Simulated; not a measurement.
**The (100) face of CsCl-type ZnCu (8-atom slab): surface electronic structure**

Wanted: the bands by layer, the work function or ionisation potential, and valence spectra of the (100) face of CsCl-type ZnCu (8-atom slab).

Calculated with an electronic-structure code; DFT, PBE, plane-wave PAW, default files, scalar-relativistic, in the first sound run; inputs show where later runs differ.

### 1. The structure

It takes space group Pm-3m (No. 221, cubic). Conventional cell: a = 2.945 Å, b = 2.945 Å, c = 2.945 Å, α = 90.00°, β = 90.00°, γ = 90.00°. Nearest to Zn lie 8 Cu at 2.55 Å. Nearest to Cu lie 8 Zn at 2.55 Å. Farther neighbours are not listed.

### 2. The crystal that the slab is cut from

The crystal itself, as given and without relaxation, is the reference for what the surface changes.

input.yaml reads:

```yaml
crystal:
  lattice:
    - [2.945, 0.0, 0.0]
    - [0.0, 2.945, 0.0]
    - [0.0, 0.0, 2.945]
  atoms:
    - { symbol: Zn, position: [0.5, 0.5, 0.5] }
    - { symbol: Cu, position: [0.0, 0.0, 0.0] }
kpoints:
  mp_grid: { grid: [14, 14, 14] }
scf:
  occupations: { method: fermi_dirac, width: 0.05 }
  n_extra_bands: 12
hamiltonian:
  xc: pbe
  pseudopotentials: { kind: paw }
output:
  forces: true
  stress: true
  dos:
    projected: true
    de: 0.05
    e_range: [-30, 12]
    nscf_kmesh: { grid: [18, 18, 18] }
```

Started as:

```
$ dft run input.yaml --threads 4 --pin off --max-ram 14336MiB --backend cpu --events-out ev --progress --plain --runs-dir out
```

Numbers of over 12 decimals in the logs are rounded to 6 here.

Log:

```text
scf.n_extra_bands = 12 over 16 filled bands (N_el = 31.0): the run solves 28 bands
Engine: dft, aarch64-unknown-linux-gnu
Pseudopotentials: kind: paw
Pseudopotential: Zn, paw, valence charge 12, recommended cutoff 420 eV (normal), Zn.paw
Pseudopotential: Cu, paw, valence charge 19, recommended cutoff 420 eV (normal), Cu.paw
Functional definition: PBE
  parameter kappa = 0.804
  parameter beta = 0.066725
  exchange = pbe_x(kappa = kappa, mu = beta*pi^2/3)
  correlation = pbe_c(beta = beta)
Crystal: 2 atoms, lattice volume = 25.542 Å³
Basis set: ecut = 420 eV, 485 PW (Γ), exchange–correlation on 40×40×40 points (8 copies of the dense FFT grid, shifted against one another)
Bands: 28, of which v1, the nominal top of the filled ones, is band 16 counted from 1 (15 counted from 0)
Symmetry: 48 space group operations
Space group: Pm-3m (ITA 221), of the structure as read, at distance tolerance 2.9e-5 Å
k-points: 120 of 2744
Non-local potential: Zn, projectors of the file, l = 0: 2, l = 1: 2, l = 2: 3, l = 3: 1
Non-local potential: Cu, projectors of the file, l = 0: 3, l = 1: 2, l = 2: 3, l = 3: 1
PAW form: soft (Blöchl's): semilocal exchange-correlation on the pseudo side does not see the compensation charge
PAW one-centre angular grid: Zn, 590 points (default); XC on 64 Gauss nodes
PAW one-centre angular grid: Cu, 590 points (default); XC on 64 Gauss nodes
Initial density: superposition of atomic densities (neutral atoms: chi_scale 0, normalization atom), corrected by the library's trained network
Initial wavefunctions: pseudopotential atomic-orbital guess
Functional: x = pbe(κ = 0.804, μ = 0.219515), c = pbe(β = 0.066725)
SCF iter   1: F=—  HF=-9944.386030 eV  |F-HF|=—  |Δ(HF+E_count)|=         —  Δρ=2.10e-3  dr2=6.54e-4  ethr=1.77e-3  ⟨swp⟩=5.5  Hψ=13584  notcnv=0  defer=258
preconditioner: auto → none  [metal: Δε(μ)=0.113 eV  Ē_g=21.998 eV  σ=0.050 eV  W_gap=0.44  n_scr=6 (ndim 8)  ℏωp=35.2 eV  f_vac=0.000  D(μ)=0.33/eV (n_scr^D=0)  sad-step TF]
SCF iter   2: F=—  HF=-9944.386563 eV  |F-HF|=—  |Δ(HF+E_count)|=   5.33e-4  Δρ=8.64e-4  dr2=1.13e-4  ethr=2.11e-6  ⟨swp⟩=2.1  Hψ=5968  notcnv=0  defer=459
SCF iter   3: F=—  HF=-9944.386585 eV  |F-HF|=—  |Δ(HF+E_count)|=   2.27e-5  Δρ=3.47e-4  dr2=2.01e-5  ethr=3.66e-7  ⟨swp⟩=1.1  Hψ=2762  notcnv=0  defer=459
SCF iter   4: F=—  HF=-9944.386562 eV  |F-HF|=—  |Δ(HF+E_count)|=   2.37e-5  Δρ=7.67e-5  dr2=7.68e-7  ethr=6.48e-8  ⟨swp⟩=2.3  Hψ=3638  notcnv=0  defer=459
iter 5 did not close the SCF: its close was put off for the readings that it lacked (scf_convergence_deferred on its scf_iter line)
SCF iter   5: F=-9944.386561 eV  HF=-9944.386561 eV  |F-HF|=7.77e-10  |Δ(HF+E_count)|=   3.23e-7  Δρ=1.46e-5  dr2=5.56e-8  ethr=2.48e-9  ⟨swp⟩=2.1  Hψ=3780  notcnv=0  defer=459
SCF iter   6: F=-9944.386561 eV  HF=-9944.386561 eV  |F-HF|=6.19e-9  |Δ(HF+E_count)|=   7.88e-8  Δρ=6.60e-6  dr2=1.24e-8  ethr=1.79e-10  ⟨swp⟩=6.9  Hψ=15125  notcnv=0
SCF 1 converged in 6 iterations: F = -9944.386561 eV  dr2 = 1.24e-8
  greatest PAW one-centre occupation: 1.000 electrons in one spin orbital (limit 2), on the Cu atom at site 1 (counted from 0), in its partial waves of l = 0
NSCF: frozen V_eff on 220 k-points
SCF converged after 6 iterations
Free energy (F): -9944.386561 eV
Harris-Foulkes:  -9944.386561 eV  (|F-HF|=6.19e-9)
Internal energy: -9944.383681 eV  (E = F + TS)
E sigma→0 (E₀):  -9944.385121 eV
Entropy (-TS):   -0.002880 eV (-1.440 meV/atom)
Fermi energy:    14.529996 eV
--- Per-component energies (eV) ---
  E_band       = -317.780593
  E_kinetic    = 431.653055
  E_local      = -5791.419730  (includes V_loc(G=0)·N_el)
  E_nonlocal   = 1001.177225
  E_hartree    = 2527.341719
  E_xc         = -227.773175
  E_vxc        = -168.902717  (∫ρ·V_xc dr)
  E_paw        = -3488.415040  (= ΣΔE_a)
  E_vpaw       = -844.976979  (= ΣTr[D̂ρ^β])
  E_aug_tail   = -0.000024  (compensation charges beyond the density's cutoff)
  E_ewald      = -4396.947710
  E_smearing   = -0.002880  (= −TS)
  E_closure    = 0.000000  (closes the sum)
  Σ components = -9944.386561   (vs F -9944.386561, Δ=0.00e0)
--- Forces (eV/Å), atoms counted from 1 ---
  atom   1  Zn     0.00000000    -0.00000000    -0.00000000
  atom   2  Cu    -0.00000000     0.00000000    -0.00000000
  max |Σ_I F_I| component: 8.09e-30 eV/Å
--- Stress (GPa, compression-positive) ---
        2.257436       0.000000       0.000000
        0.000000       2.257436      -0.000000
        0.000000      -0.000000       2.257436
  P = ⅓ Tr σ = 2.2574 GPa (22.574 kbar)
--- Band table (eV; the first three rows and the last of 120) ---
  k-point 0: bands = [... 12 lower, 11.8121, 11.8121, 11.8121, 20.6967, 20.6967, 20.6967, 25.7452, 25.7452, ... 8 higher]
  k-point 1: bands = [... 12 lower, 11.7803, 11.7803, 11.8083, 19.8183, 20.8381, 20.8381, 25.7934, 26.1964, ... 8 higher]
  k-point 2: bands = [... 12 lower, 11.6940, 11.6940, 11.7978, 18.1052, 21.2525, 21.2525, 25.9380, 26.4715, ... 8 higher]
  k-point 119: bands = [... 12 lower, 12.0698, 12.0698, 18.3594, 18.8244, 18.8244, 18.8244, 19.0396, 19.0396, ... 8 higher]
```

Run time: 2.4 s. Hardware: 4 threads of Arm Neoverse V2, shared host; peak memory 0.37 GiB; 8.6 s of CPU time.

The column dr2 measures how far the density is from self-consistency, as an energy; F and HF (Harris–Foulkes) agree once it is small.

This step gave:

```
free energy                                    : -9944.3866 eV
energy at zero smearing                        : -9944.3851 eV
smearing term TS                               : 0.002880 eV
Fermi energy                                   : 14.53 eV
symmetry operations                            : 48
pressure                                       : 2.257 GPa
zero of energy                                 : Fermi level
share of occupied states in no projected shell : 0.0311 of the occupied states in the window
DOS at the Fermi level                         : 0.5062 states/eV/cell
```

The spectra weight each projected shell by its atomic cross section (Dirac–Hartree–Slater) and angular factor, for unpolarised light with the analyser at 90° from the beam. Broadening, on top of any smearing of the DOS itself: a Gaussian of 0.2 eV and a Lorentzian of 0.05 eV plus 0.08 times the binding energy (full widths), Fermi edge at 300 K. Curves are cut 10 eV under the photon energy, above any shell that the free atom's threshold puts out of reach, or at the lower edge of the window: 11.2 eV at 21.2 eV, 11.8 eV at 100 eV, 11.8 eV at 150 eV, 11.8 eV at 1486.7 eV and 11.8 eV at 5414.7 eV. Dipole terms alone, which is rough above 3 keV; no background, satellites or final-state effects.

How the area divides among the shells (%):

```csv
shell,21.2 eV,100 eV,150 eV,1486.7 eV,5414.7 eV
Zn 4s,0.3,0.3,0.3,3.0,21.3
Zn 3d,34.1,51.4,53.4,55.2,37.5
Cu 4s,0.4,0.2,0.2,2.1,14.9
Cu 3d,64.4,48.1,46.1,39.3,25.5
```

Cross sections used, in Mb an electron:

```csv
shell,21.2 eV,100 eV,150 eV,1486.7 eV,5414.7 eV
Zn 4s,0.018,0.026,0.016,4.0e-4,2.8e-5
Zn 3d,0.39,0.78,0.51,0.0011,8.0e-6
Cu 4s,0.027,0.018,0.011,2.8e-4,1.9e-5
Cu 3d,0.80,0.72,0.44,8.0e-4,5.5e-6
```

At the Fermi level the DOS is 0.51 states/eV a cell.

### 3. Relaxation

System of this step: ZnCu. The cell holds 8 atoms: 4 Cu and 4 Zn. Cell: a = 2.945 Å, b = 2.945 Å, c = 26.308 Å, α = 90.0°, β = 90.0°, γ = 90.0°. It derives from ZnCu. How the cell was made: stoichiometric; faces unlike. Regions: L1, 1 atom (1 Cu); L2, 1 atom (1 Zn); L3, 1 atom (1 Cu); mid, 2 atoms (1 Zn and 1 Cu); rest, 3 atoms (2 Zn and 1 Cu). Vacuum lies along c.

Levels and vacuum steps follow bond lengths, so the atoms are relaxed first. 3 atoms are held to stand for the bulk. A dipole correction cancels the field between unlike faces.

input.yaml reads:

```yaml
crystal:
  lattice:
    - [2.945, 0.0, 0.0]
    - [0.0, 2.945, 0.0]
    - [0.0, 0.0, 26.3075]
  atoms:
    - { symbol: Cu, position: [1.0, 1.0, 0.69590421] }
    - { symbol: Zn, position: [0.5, 0.5, 0.639931578] }
    - { symbol: Cu, position: [1.0, 1.0, 0.583958947] }
    - { symbol: Zn, position: [0.5, 0.5, 0.527986316] }
    - { symbol: Cu, position: [1.0, 1.0, 0.472013684] }
    - { symbol: Zn, position: [0.5, 0.5, 0.416041053] }
    - { symbol: Cu, position: [1.0, 1.0, 0.360068422] }
    - { symbol: Zn, position: [0.5, 0.5, 0.30409579] }
kpoints:
  mp_grid: { grid: [10, 10, 1] }
scf:
  occupations: { method: fermi_dirac, width: 0.05 }
  n_extra_bands: 8
hamiltonian:
  xc: pbe
  pseudopotentials: { kind: paw }
output:
  forces: true
  write_potential: true
  volumetric_format: []
efield:
  axis: 3
  dipole_correction: true
relax:
  f_tol: 0.03
  max_steps: 45
  constraints: [{ sites: [5, 6, 7] }]
```

Log:

```text
[...]
Crystal: 8 atoms, lattice volume = 228.166 Å³
Basis set: ecut = 420 eV, 4355 PW (Γ), exchange–correlation on 40×40×360 points (8 copies of the dense FFT grid, shifted against one another)
Bands: 70, of which v1, the nominal top of the filled ones, is band 62 counted from 1 (61 counted from 0)
Symmetry: 8 space group operations
[...]
k-points: 21 of 100
[...]
SCF iter   1: F=—  HF=-39776.061502 eV  |F-HF|=—  |Δ(HF+E_count)|=         —  Δρ=1.91e-3  dr2=5.54e-2  ethr=1.77e-3  p=-0.026 e·Å  D=-2.07e-2 V/Å  ΔV_dip=0.54 eV  dr2_dipole=9.03e-3  V_vac-E_F(+/−)=4.34/3.79 eV  ⟨swp⟩=9.9  Hψ=7248  notcnv=0  defer=4
efield: sawtooth ramp at fractional position 0.9500 (placed from the atoms, in the widest stretch of the axis that holds none; the zero of the levels goes with the place), width 0.1000; the density the first Hamiltonian is built on has a dipole p = -0.026 e·Å; the dipole correction subtracts the counter field D = -2.07e-2 V/Å, which shifts the + side's vacuum level by +0.54 eV against the − side's; the planar-averaged density in the ramp window peaks in size at 4.4e-5 e/Å³
[...]
SCF iter   2: F=—  HF=-39776.066431 eV  |F-HF|=—  |Δ(HF+E_count)|=   4.93e-3  Δρ=3.88e-3  dr2=2.13e-2  ethr=4.47e-5  p=-0.023 e·Å  D=-1.83e-2 V/Å  ΔV_dip=0.48 eV  dr2_dipole=6.13e-5  V_vac-E_F(+/−)=4.36/3.88 eV  ⟨swp⟩=2.5  Hψ=2870  notcnv=0  defer=38
[...]
SCF iter   6: F=-39776.062209 eV  HF=-39776.062207 eV  |F-HF|=1.63e-6  |Δ(HF+E_count)|=   1.23e-5  Δρ=3.47e-5  dr2=4.50e-6  ethr=1.81e-8  p=-0.024 e·Å  D=-1.87e-2 V/Å  ΔV_dip=0.49 eV  dr2_dipole=2.17e-9  V_vac-E_F(+/−)=4.38/3.88 eV  ⟨swp⟩=11.5  Hψ=16146  notcnv=0
SCF 1 converged in 6 iterations: F = -39776.062209 eV  dr2 = 4.50e-6
[...]
relax step   1: F+E_penalty+E_count = -39776.06220851 eV  Δ(F+E_penalty+E_count) = +0.000e0 eV  max|allowed force component| = 5.508e-1 eV/Å  Δτ_max = 0.0000 Å  (6 SCF iters, dr2 threshold 2.25e-5 eV, accepted)
[...]
iter 1 solved again at ethr=1.60e-5 eV; its pass at ethr=3.10e-3 eV (dr2=1.98e-2 eV) is discarded
SCF iter   1: F=—  HF=-39776.091760 eV  |F-HF|=—  |Δ(HF+E_count)|=         —  Δρ=3.41e-3  dr2=1.66e-2  ethr=1.60e-5  p=-0.024 e·Å  D=-1.87e-2 V/Å  ΔV_dip=0.49 eV  dr2_dipole=2.36e-4  V_vac-E_F(+/−)=4.38/3.89 eV  ⟨swp⟩=2.0  Hψ=6020  notcnv=0  defer=39
efield: sawtooth ramp at fractional position 0.9500 (handed on by an earlier solve), width 0.1000; the density the first Hamiltonian is built on has a dipole p = -0.024 e·Å; the dipole correction subtracts the counter field D = -1.87e-2 V/Å, which shifts the + side's vacuum level by +0.49 eV against the − side's; the planar-averaged density in the ramp window peaks in size at 2.6e-5 e/Å³
[...]
SCF iter   2: F=—  HF=-39776.085445 eV  |F-HF|=—  |Δ(HF+E_count)|=   6.31e-3  Δρ=1.23e-3  dr2=5.52e-3  ethr=1.34e-5  p=-0.022 e·Å  D=-1.78e-2 V/Å  ΔV_dip=0.47 eV  dr2_dipole=8.95e-4  V_vac-E_F(+/−)=4.36/3.89 eV  ⟨swp⟩=2.0  Hψ=2690  notcnv=0  defer=39
[...]
SCF iter   6: F=-39776.084187 eV  HF=-39776.084193 eV  |F-HF|=6.52e-6  |Δ(HF+E_count)|=   1.26e-6  Δρ=4.56e-5  dr2=5.21e-6  ethr=1.53e-8  p=-0.024 e·Å  D=-1.88e-2 V/Å  ΔV_dip=0.50 eV  dr2_dipole=1.72e-6  V_vac-E_F(+/−)=4.38/3.89 eV  ⟨swp⟩=12.6  Hψ=16437  notcnv=0
SCF 2 converged in 6 iterations: F = -39776.084187 eV  dr2 = 5.21e-6
relax step   2: F+E_penalty+E_count = -39776.08418671 eV  Δ(F+E_penalty+E_count) = -2.198e-2 eV  max|allowed force component| = 3.426e-1 eV/Å  Δτ_max = 0.0805 Å  (6 SCF iters, dr2 threshold 1.90e-5 eV, accepted)
SCF iter   1: F=—  HF=-39776.111648 eV  |F-HF|=—  |Δ(HF+E_count)|=         —  Δρ=4.65e-3  dr2=3.06e-2  ethr=2.71e-4  p=-0.024 e·Å  D=-1.88e-2 V/Å  ΔV_dip=0.50 eV  dr2_dipole=2.23e-4  V_vac-E_F(+/−)=4.40/3.90 eV  ⟨swp⟩=6.7  Hψ=4919  notcnv=0  defer=38
[...]
SCF iter   6: F=-39776.097496 eV  HF=-39776.097500 eV  |F-HF|=4.44e-6  |Δ(HF+E_count)|=   4.77e-6  Δρ=3.62e-5  dr2=4.94e-6  ethr=5.92e-9  p=-0.024 e·Å  D=-1.87e-2 V/Å  ΔV_dip=0.49 eV  dr2_dipole=2.65e-6  V_vac-E_F(+/−)=4.38/3.89 eV  ⟨swp⟩=11.0  Hψ=15717  notcnv=0
SCF 3 converged in 6 iterations: F = -39776.097496 eV  dr2 = 4.94e-6
relax step   3: F+E_penalty+E_count = -39776.09749592 eV  Δ(F+E_penalty+E_count) = -1.331e-2 eV  max|allowed force component| = 1.104e-2 eV/Å  Δτ_max = 0.1175 Å  (6 SCF iters, dr2 threshold 7.33e-6 eV, accepted)
[...]
SCF iter   5: F=-39776.097503 eV  HF=-39776.097503 eV  |F-HF|=2.93e-8  |Δ(HF+E_count)|=   1.68e-7  Δρ=4.16e-6  dr2=2.86e-8  ethr=8.06e-11  p=-0.024 e·Å  D=-1.87e-2 V/Å  ΔV_dip=0.49 eV  dr2_dipole=3.51e-9  V_vac-E_F(+/−)=4.38/3.89 eV  ⟨swp⟩=9.5  Hψ=13475  notcnv=0
SCF 4 converged in 5 iterations: F = -39776.097503 eV  dr2 = 2.86e-8
relax step   4: F+E_penalty+E_count = -39776.09750289 eV  Δ(F+E_penalty+E_count) = -6.974e-6 eV  max|allowed force component| = 1.072e-2 eV/Å  Δτ_max = 0.0000 Å  (5 SCF iters, accepted)
NSCF: frozen V_eff on 21 k-points
the band table was solved once a step of the walk had ended and its energy, with any forces and stress, was formed, with the checks that follow a solve (7255 applications of the Hamiltonian). They found nothing against the state; the energy, forces and stress were not computed again (output.eigenvalues in the input reference)
WARN: The output density's exchange-correlation potential varies sharply where the density is thin. Do not read a vacuum level from v_tot or v_xc, or from such a field of the output density. On a cell that repeats whose density bears no net charge and no dipole along the vacuum's axis use v_es (v_loc + v_h of the components); under efield.dipole_correction with no amplitude use v_es + v_field, which holds any externa [...]
SCF converged after 5 iterations
Free energy (F): -39776.097503 eV
[...]
Internal energy: -39776.078751 eV  (E = F + TS)
E sigma→0 (E₀):  -39776.088127 eV
Entropy (-TS):   -0.018752 eV (-2.344 meV/atom)
Fermi energy:    4.254144 eV
Dipole field:    D = -0.018755 V/Å  (p = -0.023648 e·Å, saw-weighted, corrected)
Work function:   Φ+ = 4.3832 eV   Φ− = 3.8897 eV
Levels:          The Fermi level and band energies are counted from a zero that moves with the ramp; work functions are not
[...]
--- Forces (eV/Å), atoms counted from 1 ---
  atom   1  Cu     0.00000000     0.00000000     0.00247721
  atom   2  Zn     0.00000000     0.00000000     0.00082616
  atom   3  Cu    -0.00000000    -0.00000000    -0.01071710
  atom   4  Zn    -0.00000000     0.00000000    -0.00346946
  atom   5  Cu     0.00000000    -0.00000000     0.00343717
  atom   6  Zn     0.00000000    -0.00000000     0.25692898
  atom   7  Cu    -0.00000000    -0.00000000    -0.30213359
  atom   8  Zn     0.00000000     0.00000000     0.05268072
  max |Σ_I F_I| component: 3.01e-5 eV/Å
--- Band table (eV; the first three rows and the last of 21) ---
  k-point 0: bands = [... 58 lower, 2.0663, 2.2485, 2.3386, 2.9674, 4.6025, 6.3889, 7.7740, 8.4956, ... 4 higher]
  k-point 1: bands = [... 58 lower, 2.0765, 2.2191, 2.3715, 3.1152, 4.7972, 6.5893, 7.9607, 8.6882, ... 4 higher]
  k-point 2: bands = [... 58 lower, 2.0963, 2.1500, 2.4718, 3.5394, 5.3182, 6.7295, 7.1182, 7.6039, ... 4 higher]
  k-point 20: bands = [... 58 lower, 4.1712, 4.1712, 5.6377, 5.6377, 6.0803, 6.3700, 6.4823, 6.8684, ... 4 higher]
--- Relaxed structure (4 steps of the walk, 4 accepted, 0 SCFs on fresh bases) ---
  F+E_penalty+E_count = -39776.09750289 eV   max|allowed force component| = 1.072e-2 eV/Å
  atoms:
    - { symbol: Cu, position: [1.000000, 1.000000, 0.699783] }
    - { symbol: Zn, position: [0.500000, 0.500000, 0.647456] }
    - { symbol: Cu, position: [1.000000, 1.000000, 0.587965] }
    - { symbol: Zn, position: [0.500000, 0.500000, 0.531199] }
    - { symbol: Cu, position: [1.000000, 1.000000, 0.474359] }
    - { symbol: Zn, position: [0.500000, 0.500000, 0.416041053] }
    - { symbol: Cu, position: [1.000000, 1.000000, 0.360068] }
    - { symbol: Zn, position: [0.500000, 0.500000, 0.30409579] }
```

Wall time 33 s (4 threads); peak memory 0.79 GiB.

Step by step:

```csv
step,energy less that of the first step (eV),largest force component (eV/Å)
1,0.0000,0.5508
2,-0.0220,0.3426
3,-0.0353,0.0110
4,-0.0353,0.0107
```

Forces are held to the 8 operations that the run works with; a distortion that breaks them can't arise in this run.

The atoms that moved most (Å):

```csv
atom,dx,dy,dz,length
Zn2,0.000,0.000,0.198,0.198
Cu3,0.000,0.000,0.105,0.105
Cu1,0.000,0.000,0.102,0.102
Zn4,0.000,0.000,0.085,0.085
Cu5,0.000,0.000,0.062,0.062
```

This step gave:

- free energy: -39776.0975 eV
- energy at zero smearing: -39776.0881 eV
- smearing term TS: 0.01875 eV
- Fermi energy: 4.254 eV
- symmetry operations: 8
- work function, upper face: 4.382 eV
- work function, lower face: 3.891 eV

The relaxation ends 4.4 meV an atom lower, with a largest force component of 0.011 eV/Å on the free atoms.

(Continued in part 2 of 4.)

[Logs are printed without paths, hosts, clocks, repeated set-up lines and the standing remarks that a program may print on its own settings, such as how far it seeks lower states.]

[Hosts, paths, dates, database ids (printed as entryN), source tags and the programs' standing remarks are cut or masked in the printed files.]

[Maps of the electrostatic potential energy from the program leave out the sawtooth potential of an applied field or a dipole correction, so their vacuum need not be flat; work functions include it.]
